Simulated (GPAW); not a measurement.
# BaTe: optical spectrum from first principles, part 2 of 2

Wanted: where BaTe starts to absorb, how strongly, and its refractive index. The cell comes from an older database entry, whose edges can differ from later determinations, mostly by under a per cent.

GPAW 26.7.0; DFT, PBE, plane-wave PAW (GPAW data sets), scalar-relativistic, RPA, optical limit.

So far. Step 2 (Ground state): There is a gap, 2.01 eV on this mesh (points off the mesh can give less), so no carriers' term is needed.

The database entry behind the starting cell differs from later determinations by our own check (about 2.5 % short), so it need not match the best structure at ambient conditions.

### Step 4. Dielectric function, RPA

Local fields let the induced charge screen the field inside the cell, which as a rule lowers ε, most along directions where the density is uneven.

This step: DFT, PBE, plane-wave PAW (GPAW data sets), scalar-relativistic, RPA, optical limit (GPAW 26.7.0).

df.py

```python
from gpaw.response.df import DielectricFunction

df = DielectricFunction('full.gpw', frequencies={'type': 'nonlinear', 'domega0': 0.03, 'omega2': 8},
                        ecut=50,
                        eta=0.1,
                        nbands=47,
                        txt='df.txt')
for direction in ['x']:
    df.get_dielectric_function(xc='RPA', direction=direction, filename=f'df_{direction}.csv')
```

On the command line:

```console
OMP_NUM_THREADS=1 python df.py
```

What it wrote:

```text
Using integrator: PointIntegrator
NonLinearFrequencyDescriptor(from 0.000 to 59.487 eV, 487 points)
Nonperiodic BCs:  [False False False]
Using integrator: PointIntegrator
NonLinearFrequencyDescriptor(from 0.000 to 59.487 eV, 487 points)
Nonperiodic BCs:  [False False False]

Calculating chi0 body with:
    Ground state adapter containing:
    Number of spins: 1
    Number of kpoints: 512
    Number of irreducible kpoints: 29
    Number of completely occupied states: 8
    Number of partially occupied states: 8

    Linear response parametrization:
    q_c: [0.0, 0.0, 0.0]
    Number of frequency points: 487
    Planewave cutoff: 50.0
    Number of bands: 47
    Number of planewaves: 59
    Broadening (eta): 0.1

Integrating chi0 body.

Symmetries of q_c:
    Direct symmetries (Uq -> q): 48
    Indirect symmetries (TUq -> q): 0
In total 48 allowed symmetries.

29 groups of equivalent kpoints. 94.3359375% reduction.

Integral kind: spectral function

Calculating chi0 optical extensions with:
    Ground state adapter containing:
    Number of spins: 1
    Number of kpoints: 512
    Number of irreducible kpoints: 29
    Number of completely occupied states: 8
    Number of partially occupied states: 8

    Linear response parametrization:
    Number of frequency points: 487
    Planewave cutoff: 50.0
    Number of bands: 47
    Number of planewaves: 59
    Broadening (eta): 0.1
Integrating chi0 head and wings.

Symmetries of q_c:
    Direct symmetries (Uq -> q): 48
    Indirect symmetries (TUq -> q): 0
In total 48 allowed symmetries.

29 groups of equivalent kpoints. 94.3359375% reduction.

Integral kind: spectral function wings
```

The job ended after 8.7 s (1 thread of Intel Xeon 6975P-C (Granite Rapids), shared host; peak memory 0.31 GiB).

Read-outs, printed or worked out from the files:

```
electronic dielectric constant ε∞, mean over x, y and z (by symmetry where fewer were run) : 5.979
main peak of Im epsilon, first axis                                                        : 5.337 eV
centre of weight of the strongest loss peak in the window                                  : 11.24 eV
```

Some rows of df_x.csv (energy; Re and Im without local fields; Re and Im with them):

```text
0.000000, 7.039223, 0.000000, 5.979214, 0.000000
0.460735, 7.132350, 0.041996, 6.051676, 0.032660
0.943989, 7.476993, 0.109625, 6.319373, 0.085050
1.451455, 8.443473, 0.372776, 7.068398, 0.289114
1.984998, 8.332845, 1.718014, 6.909641, 1.340380
2.546682, 8.084927, 4.188194, 6.838110, 3.088756
3.138794, 7.102237, 4.177450, 6.315036, 3.254938
3.763875, 7.658209, 6.786816, 6.764221, 5.322994
4.424758, 4.117598, 7.998800, 4.115404, 6.377076
5.124608, 4.363343, 7.682251, 4.231552, 5.953197
5.866977, 1.788849, 6.503665, 2.116112, 5.296559
6.655862, -2.105535, 6.128896, -0.932869, 6.083605
7.495775, -3.430561, 2.604324, -3.322437, 3.235593
8.391833, -1.307214, 1.598346, -1.300990, 1.985489
9.349861, 0.576021, 2.161367, 0.268017, 1.176337
10.376517, -0.185909, 1.425841, -0.079394, 1.119072
11.479449, 0.392602, 0.847255, 0.302926, 0.681144
12.667487, 0.492211, 1.034208, 0.774455, 0.790278
13.950874, 0.914373, 1.038395, 0.657622, 0.922914
```

The Im ε, E ∥ x has structure finer than the step of the table below, so its rows give means over 0.25 eV, whole bins alone (the curve runs from 0 to 15.0 eV). Peaks (eV: height): 2.281: 3.68, 3.893: 5.90, 4.380: 6.76, 4.887: 7.56, 5.318: 8.60, 6.177: 7.50.

Values under the direct gap are tails of Lorentzian lines. Table of Im ε, E ∥ x by photon energy; means over each step:

```
photon energy (eV)  Im ε, E ∥ x
              0.25       0.0170
              0.50       0.0361
              0.75       0.0601
              1.00       0.0956
              1.25        0.163
              1.50        0.396
              1.75         1.36
              2.00         1.44
              2.25         2.80
              2.50         2.81
              2.75         2.57
              3.00         3.37
              3.25         3.27
              3.50         4.04
              3.75         5.17
              4.00         5.36
              4.25         5.46
              4.50         5.37
              4.75         6.54
              5.00         6.52
              5.25         7.46
              5.50         7.90
              5.75         5.64
              6.00         6.41
              6.25         6.96
              6.50         6.21
              6.75         6.05
              7.00         5.33
              7.25         4.54
              7.50         3.22
              7.75         1.88
              8.00         2.06
              8.25         1.96
              8.50         1.56
              8.75         1.23
              9.00         1.21
              9.25         1.09
              9.50         1.65
              9.75         1.69
             10.00         1.14
             10.25         1.04
             10.50         1.02
             10.75        0.941
             11.00        0.791
             11.25        0.586
             11.50        0.657
             11.75        0.540
             12.00        0.588
             12.25        0.673
             12.50        0.715
             12.75        0.811
             13.00        0.969
             13.25        0.875
             13.50        0.813
             13.75        0.920
             14.00        0.917
             14.25        0.805
             14.50        0.770
             14.75        0.873
```

Table of Re ε, E ∥ x by photon energy:

| photon energy (eV) | Re ε, E ∥ x |
| --- | --- |
| 0.0 | 5.98 |
| 0.5 | 6.07 |
| 1.0 | 6.37 |
| 1.5 | 7.20 |
| 2.0 | 7.00 |
| 2.5 | 6.99 |
| 3.0 | 6.90 |
| 3.5 | 6.75 |
| 4.0 | 4.96 |
| 4.5 | 3.98 |
| 5.0 | 3.14 |
| 5.5 | 1.85 |
| 6.0 | 2.16 |
| 6.5 | 0.0971 |
| 7.0 | -1.90 |
| 7.5 | -3.30 |
| 8.0 | -1.36 |
| 8.5 | -1.29 |
| 9.0 | -0.410 |
| 9.5 | 0.244 |
| 10.0 | -0.411 |
| 10.5 | -0.166 |
| 11.0 | -0.136 |
| 11.5 | 0.296 |
| 12.0 | 0.627 |
| 12.5 | 0.758 |
| 13.0 | 0.725 |
| 13.5 | 0.667 |
| 14.0 | 0.642 |
| 14.5 | 0.805 |

The refractive index n and extinction k by photon energy:

| photon energy (eV) | n | k |
| --- | --- | --- |
| 0.0 | 2.45 | 0 |
| 0.5 | 2.46 | 0.00728 |
| 1.0 | 2.52 | 0.0187 |
| 1.5 | 2.68 | 0.0664 |
| 2.0 | 2.66 | 0.242 |
| 2.5 | 2.69 | 0.515 |
| 3.0 | 2.71 | 0.676 |
| 3.5 | 2.71 | 0.763 |
| 4.0 | 2.48 | 1.10 |
| 4.5 | 2.29 | 1.12 |
| 5.0 | 2.26 | 1.40 |
| 5.5 | 2.23 | 1.76 |
| 6.0 | 2.12 | 1.53 |
| 6.5 | 1.77 | 1.74 |
| 7.0 | 1.35 | 1.93 |
| 7.5 | 0.801 | 1.99 |
| 8.0 | 0.759 | 1.39 |
| 8.5 | 0.591 | 1.28 |
| 9.0 | 0.670 | 0.927 |
| 9.5 | 0.995 | 0.864 |
| 10.0 | 0.619 | 0.891 |
| 10.5 | 0.656 | 0.772 |
| 11.0 | 0.587 | 0.693 |
| 11.5 | 0.720 | 0.471 |
| 12.0 | 0.864 | 0.345 |
| 12.5 | 0.947 | 0.373 |
| 13.0 | 0.999 | 0.521 |
| 13.5 | 0.923 | 0.429 |
| 14.0 | 0.939 | 0.490 |
| 14.5 | 0.974 | 0.380 |

The reflectivity at normal incidence, E ∥ x has structure finer than the step of the table below, so its rows give means over 0.5 eV, whole bins alone (the curve runs from 0 to 15.0 eV). Peaks (eV: height): 4.38: 29.0, 5.61: 36.7, 7.55: 57.3, 8.52: 43.7, 9.89: 29.9.

Reflectivity at normal incidence, E ∥ x against photon energy; means over each step:

| photon energy (eV) | reflectivity at normal incidence, E ∥ x (%) |
| --- | --- |
| 0.5 | 17.9 |
| 1.0 | 18.7 |
| 1.5 | 21.0 |
| 2.0 | 22.4 |
| 2.5 | 22.1 |
| 3.0 | 22.5 |
| 3.5 | 24.6 |
| 4.0 | 25.7 |
| 4.5 | 26.3 |
| 5.0 | 28.9 |
| 5.5 | 34.1 |
| 6.0 | 30.3 |
| 6.5 | 35.5 |
| 7.0 | 40.9 |
| 7.5 | 50.6 |
| 8.0 | 38.3 |
| 8.5 | 38.1 |
| 9.0 | 26.5 |
| 9.5 | 17.6 |
| 10.0 | 26.3 |
| 10.5 | 19.7 |
| 11.0 | 19.0 |
| 11.5 | 9.60 |
| 12.0 | 4.59 |
| 12.5 | 3.92 |
| 13.0 | 5.49 |
| 13.5 | 5.04 |
| 14.0 | 5.95 |
| 14.5 | 4.52 |

The Im ε, E ∥ x has structure finer than the step of the table below, so its rows give means over 0.5 eV, whole bins alone (the curve runs from 0 to 15.0 eV). Peaks (eV: height): without local fields 2.28: 4.88, 3.89: 7.34, 4.38: 8.81, 4.84: 9.59, 5.32: 10.7, 6.12: 8.47, 9.48: 2.52; with local fields 2.28: 3.68, 3.89: 5.90, 4.38: 6.76, 4.89: 7.56, 5.32: 8.60, 6.18: 7.50.

Values under the direct gap are tails of Lorentzian lines. Table of Im ε, E ∥ x by photon energy; means over each step:

| photon energy (eV) | without local fields | with local fields |
| --- | --- | --- |
| 0.5 | 0.0472 | 0.0367 |
| 1.0 | 0.128 | 0.0991 |
| 1.5 | 0.674 | 0.525 |
| 2.0 | 2.22 | 1.69 |
| 2.5 | 3.94 | 2.92 |
| 3.0 | 4.13 | 3.08 |
| 3.5 | 5.25 | 4.06 |
| 4.0 | 6.61 | 5.30 |
| 4.5 | 7.43 | 5.65 |
| 5.0 | 8.57 | 6.72 |
| 5.5 | 8.88 | 7.55 |
| 6.0 | 7.47 | 6.33 |
| 6.5 | 6.59 | 6.24 |
| 7.0 | 5.15 | 5.35 |
| 7.5 | 2.81 | 3.18 |
| 8.0 | 1.90 | 1.98 |
| 8.5 | 1.40 | 1.60 |
| 9.0 | 1.29 | 1.18 |
| 9.5 | 2.11 | 1.57 |
| 10.0 | 1.24 | 1.21 |
| 10.5 | 1.23 | 1.01 |
| 11.0 | 0.813 | 0.773 |
| 11.5 | 0.804 | 0.623 |
| 12.0 | 1.02 | 0.587 |
| 12.5 | 1.03 | 0.723 |
| 13.0 | 0.849 | 0.915 |
| 13.5 | 0.814 | 0.843 |
| 14.0 | 1.01 | 0.908 |
| 14.5 | 1.02 | 0.800 |

From ε follow the optical constants at some laser and lamp lines:

```
wavelength (nm)     n      k  R (%)     1/α
           1064  2.56  0.026   19.2  3.3 µm
            800  2.71  0.084   21.3  754 nm
            532  2.64  0.633   22.6   67 nm
            365  2.74  0.698   24.3   42 nm
            308  2.45  1.069   24.8   23 nm
            248  2.26  1.404   28.3   14 nm
            193  1.73  1.734   33.8  8.9 nm
```

Below the direct gap, k and the depth come from the tails of the Lorentzian lines, not from transitions.

Rows near the edge hang on the gap, which this functional as a rule makes too small, and phonon-assisted absorption is left out.

### Step 5. Results

- electronic dielectric constant ε∞, mean over x, y and z (by symmetry where fewer were run) (RPA): 5.98
- main peak of Im epsilon, first axis: 5.34 eV
- centre of weight of the strongest loss peak in the window, first axis: 11.2 eV

In words: At this level (PBE, RPA) BaTe has ε∞ = 5.98 and n = 2.49 at 1550 nm, and Im ε peaks at 5.3 eV. On the mesh the gap is 1.35 eV and the least direct gap 1.73 eV, so on this mesh the band edges lie at different points. Local fields change the static value along x from 7.04 to 5.98 (-15 %). Distinct maxima of Im ε, read by a parabola through the highest points, lie at 4.38 eV (6.8), 4.88 eV (7.6), 5.34 eV (8.7) and 6.19 eV (7.5). Excitons and phonon-assisted transitions are missing; PBE gaps are as a rule too small, which pulls the onset down and ε∞ up. Spin-orbit coupling is left out although heavy atoms are present. The sum runs over mesh points, so small or evenly spaced maxima can still be ripples of the mesh.

[Machine, clock and banner lines and Python warnings are left out of the logs.]

[Logs are printed without paths, hosts, clocks, repeated set-up lines and the standing remarks that a program may print on its own settings, such as how far it seeks lower states.]

[Hosts, paths, dates, database ids (printed as entryN), source tags and the programs' standing remarks are cut or masked in the printed files.]
